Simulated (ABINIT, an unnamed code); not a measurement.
**Cs2GeF6 (Fm-3m): G0W0 on several meshes in ABINIT**

Wanted: mesh dependence and cost of G0W0 for Cs2GeF6 (Fm-3m).

Method: LDA and many-body steps on it, plane waves, in ABINIT 10.8.3.

Report form: the programs' logs are mostly left out.

The database entry behind the starting cell is an old determination (1927), so it need not match the best structure at ambient conditions.

### 1. Set-up

Symmetry: Fm-3m, No. 225, cubic system. The conventional cell has a = 8.990 Å, b = 8.990 Å, c = 8.990 Å, α = 90.00°, β = 90.00°, γ = 90.00°. Nearest to Cs lie 12 F at 3.21 Å. Nearest to Ge lie 6 F at 1.80 Å. F has 1 Ge at 1.80 Å and 4 Cs at 3.21 Å nearest. Farther neighbours and most contacts between anions are not listed.

Coordinates:

```cif
data_structure
_symmetry_space_group_name_H-M 'Fm-3m'
_symmetry_Int_Tables_number 225
_cell_length_a 8.9900
_cell_length_b 8.9900
_cell_length_c 8.9900
_cell_angle_alpha 90.000
_cell_angle_beta 90.000
_cell_angle_gamma 90.000
_cell_volume 726.57
loop_
_atom_site_label
_atom_site_type_symbol
_atom_site_symmetry_multiplicity
_atom_site_Wyckoff_symbol
_atom_site_fract_x
_atom_site_fract_y
_atom_site_fract_z
_atom_site_occupancy
Cs1 Cs 8 c 0.25000 0.75000 0.75000 1
Ge1 Ge 4 a 0.00000 0.00000 0.00000 1
F1 F 24 e 0.20000 0.00000 0.00000 1
```

The cell and positions come from the Crystallography Open Database and are kept as given unless a step says otherwise. Spin-orbit coupling is left out unless a step names it.

### 2. Empty states on the mesh, 2×2×2 mesh, 325 bands

This step: ABINIT 10.8.3; DFT, LDA, plane waves, norm-conserving pseudopotentials.

The sums over transitions need many empty states on a uniform mesh; this step solves for them.

File run.abi:

```
acell 3*1.0 Angstrom
rprim 
  0.000000000000 4.495000000000 4.495000000000
  4.495000000000 0.000000000000 4.495000000000
  4.495000000000 4.495000000000 0.000000000000
ntypat 3
znucl 55 32 9
natom 9
typat 1 1 2 3 3 3 3 3 3
xred 
  0.250000000000 0.250000000000 0.250000000000
  0.750000000000 0.750000000000 0.750000000000
  0.000000000000 0.000000000000 0.000000000000
  0.800000000000 0.200000000000 0.200000000000
  0.200000000000 0.800000000000 0.200000000000
  0.200000000000 0.800000000000 0.800000000000
  0.800000000000 0.200000000000 0.800000000000
  0.200000000000 0.200000000000 0.800000000000
  0.800000000000 0.800000000000 0.200000000000
pp_dirpath "pseudos"
pseudos "Cs.upf, Ge.upf, F.upf"
ecut 56
ngkpt 2 2 2
nshiftk 1
shiftk 0 0 0
kptopt 1
chksymbreak 0
iscf -2
irdden 1
istwfk *1
nband 325
nbdbuf 28
tolwfr 1e-09
nstep 60
prtvol 0
indata_prefix "in"
outdata_prefix "out"
tmpdata_prefix "tmp"
```

Command:

```sh
OMP_NUM_THREADS=2 mpirun -n 3 abinit run.abi > log
```

Wall time 8.5 min (3 MPI ranks of Intel Xeon Platinum 8375C at 2.90GHz (Ice Lake), shared host); peak memory 0.94 GiB; 41 min of CPU time.

This step gave:

* gap: 6.312 eV
* k of the valence top: 0, 0, 0
* k of the conduction bottom: 0, 0, 0
* least direct gap: 6.312 eV
* k points computed: 3
* lowest point of the top converged band, above the valence top: 69.5931 eV

On this mesh the gap is 6.312 eV.

The density comes from a self-consistent run that is not shown.

### 3. Screening, 2×2×2 mesh, 145 bands, screening to 141.5 eV

The RPA dielectric matrix is built and inverted for each q.

This step: RPA screening on LDA, plane waves, norm-conserving pseudopotentials.

run.abi: that of step 2 with these lines changed.

```diff
@@ -27,10 +27,11 @@
 chksymbreak 0
-iscf -2
-irdden 1
 istwfk *1
-nband 325
-nbdbuf 28
-tolwfr 1e-09
-nstep 60
-prtvol 0
+occopt 1
+irdwfk 1
+optdriver 3
+nband 145
+ecuteps 5.2
+inclvkb 2
+awtr 1
+symchi 1
 indata_prefix "in"
```

Command:

```sh
OMP_NUM_THREADS=1 mpirun -n 8 abinit run.abi > log
```

Elapsed: 1.8 min, on 8 MPI ranks; peak memory 8.6 GiB.

This step gave:

```
ε∞ with local fields, on this mesh, along the program's q direction : 2.012
the same without local fields                                       : 2.298
plasma frequency                                                    : 24.95 eV
plane waves in the screening matrix                                 : 725
```

Local fields lower ε∞ by 12 %. On a Γ-centred mesh this coarse the value itself is usually too large, while a short band sum pulls it down.

### 4. 2×2×2

The self-energy is evaluated for the states that the input lists, and the levels follow from it, in one-shot runs by the linearised quasiparticle equation.

This step: G0W0 on LDA, plane waves, norm-conserving pseudopotentials.

run.abi: that of step 3 with these lines changed.

```diff
@@ -30,8 +30,15 @@
 irdwfk 1
-optdriver 3
+optdriver 4
 nband 145
+gwcalctyp 0
+ecutsigx 56
+symsigma 1
+nkptgw 1
+kptgw 
+  0.0000000000 0.0000000000 0.0000000000
+bdgw 
+  39 44
 ecuteps 5.2
-inclvkb 2
-awtr 1
-symchi 1
+irdscr 1
+ppmodel 1
 indata_prefix "in"
```

Elapsed: 21 s, on 8 MPI ranks; peak memory 4.9 GiB.

Numbers from this step:

```yaml
g0w0_gap_on_the_points_computed: 10.51 eV
starting_gap_on_the_mesh: 6.312 eV
k_of_the_valence_top: 0, 0, 0
k_of_the_conduction_bottom: 0, 0, 0
z_at_the_valence_top: 0.805
z_at_the_conduction_bottom: 0.888
least_direct_g0w0_gap_on_the_computed_points: 10.51 eV
```

The gap on the mesh goes from 6.31 eV to 10.51 eV, a correction of +4.20 eV.

### 5. Empty states on the mesh, 4×4×4 mesh, 159 bands

This step: DFT, LDA, plane waves, norm-conserving pseudopotentials.

run.abi: that of step 4 with these lines changed.

```diff
@@ -22,3 +22,3 @@
 ecut 56
-ngkpt 2 2 2
+ngkpt 4 4 4
 nshiftk 1
@@ -27,18 +27,10 @@
 chksymbreak 0
+iscf -2
+irdden 1
 istwfk *1
-occopt 1
-irdwfk 1
-optdriver 4
-nband 145
-gwcalctyp 0
-ecutsigx 56
-symsigma 1
-nkptgw 1
-kptgw 
-  0.0000000000 0.0000000000 0.0000000000
-bdgw 
-  39 44
-ecuteps 5.2
-irdscr 1
-ppmodel 1
+nband 159
+nbdbuf 14
+tolwfr 1e-09
+nstep 60
+prtvol 0
 indata_prefix "in"
```

It took 5.7 min on 8 MPI ranks; peak memory 1.7 GiB; 45 min of CPU time.

Numbers from this step:

* gap: 6.312 eV
* k of the valence top: 0, 0, 0
* k of the conduction bottom: 0, 0, 0
* least direct gap: 6.312 eV
* k points computed: 8
* lowest point of the top converged band, above the valence top: 37.50 eV

On this mesh the gap is 6.312 eV.

### 6. Screening, 4×4×4 mesh, 145 bands, screening to 141.5 eV

This step: RPA screening on LDA, plane waves, norm-conserving pseudopotentials.

run.abi: that of step 5 with these lines changed.

```diff
@@ -27,10 +27,11 @@
 chksymbreak 0
-iscf -2
-irdden 1
 istwfk *1
-nband 159
-nbdbuf 14
-tolwfr 1e-09
-nstep 60
-prtvol 0
+occopt 1
+irdwfk 1
+optdriver 3
+nband 145
+ecuteps 5.2
+inclvkb 2
+awtr 1
+symchi 1
 indata_prefix "in"
```

Elapsed: 18 min, on 8 MPI ranks; peak memory 15 GiB; 2.3 h of CPU time.

This step gave:

| Property | Result |
| --- | --- |
| ε∞ with local fields, on this mesh, along the program's q direction | 1.997 |
| the same without local fields | 2.283 |
| plasma frequency | 24.95 eV |
| plane waves in the screening matrix | 725 |

### 7. 4×4×4

This step: G0W0 on LDA, plane waves, norm-conserving pseudopotentials.

run.abi: that of step 6 with these lines changed.

```diff
@@ -30,8 +30,15 @@
 irdwfk 1
-optdriver 3
+optdriver 4
 nband 145
+gwcalctyp 0
+ecutsigx 56
+symsigma 1
+nkptgw 1
+kptgw 
+  0.0000000000 0.0000000000 0.0000000000
+bdgw 
+  39 44
 ecuteps 5.2
-inclvkb 2
-awtr 1
-symchi 1
+irdscr 1
+ppmodel 1
 indata_prefix "in"
```

It took 51 s on 8 MPI ranks; peak memory 9.7 GiB.

Numbers from this step:

- G0W0 gap on the points computed: 10.66 eV
- starting gap on the mesh: 6.312 eV
- k of the valence top: 0, 0, 0
- k of the conduction bottom: 0, 0, 0
- Z at the valence top: 0.802
- Z at the conduction bottom: 0.884
- least direct G0W0 gap on the computed points: 10.66 eV

Against G0W0 in ABINIT (2×2×2 mesh, 145 bands, screening to 141.5 eV, Godby-Needs plasmon pole), the gap moves by +0.144 eV.

### 8. Side by side

Times are wall times on 8 MPI ranks of Intel Xeon Platinum 8375C at 2.90GHz (Ice Lake), shared host, good to a factor of about two. A run's time includes the screening step that it read.

```
  run   mesh  bands  screening cutoff (eV)  DFT gap (eV)  gap on the mesh (eV)  direct (eV)  ε∞ used     time
2×2×2  2×2×2    145                  141.5         6.312                10.511       10.511     2.01  2.1 min
4×4×4  4×4×4    145                  141.5         6.312                10.655       10.655     2.00   18 min
```

### 9. Outcome

```json
{
 "2×2×2": "10.511 eV",
 "4×4×4": "10.655 eV",
 "known limits": "not at the basis limit; no spin-orbit coupling; coarse k mesh"
}
```

**Reading.** 4×4×4: +0.144 eV against 2×2×2. Bands and cutoff are finite, so the gap is not at the basis limit. The miss can reach some tenths of an eV and take either sign; the mesh is an error of its own. In the G0W0 runs levels were corrected at 1 k point alone, so a gap called «on the mesh» is the least over those, and an edge elsewhere would be missed. The 2×2×2 mesh is coarse for this cell, which bears on the long-range parts of exchange and screening. The many-body steps are scalar-relativistic: spin-orbit coupling is not in them.

[Paths, hosts, dates, memory and timing lines, banners, echoed tables and standing remarks are left out of the program output.]

[Logs are printed without paths, hosts, clocks, repeated set-up lines and the standing remarks that a program may print on its own settings, such as how far it seeks lower states.]

[Runs of the session that timed out or met a known fault of the program may be left out.]

[Hosts, paths, dates, database ids (printed as entryN), source tags and the programs' standing remarks are cut or masked in the printed files.]

[G0W0 gaps are taken among the corrected bands and points alone; a level outside them can change the order at an edge.]

[Where the unnamed code stands beside ABINIT at settings called matched, ABINIT's density can come from a denser mesh and the files from another edition; pairs whose starting gaps differed by over 0.03 eV were left out, so agreement reads better than it is.]
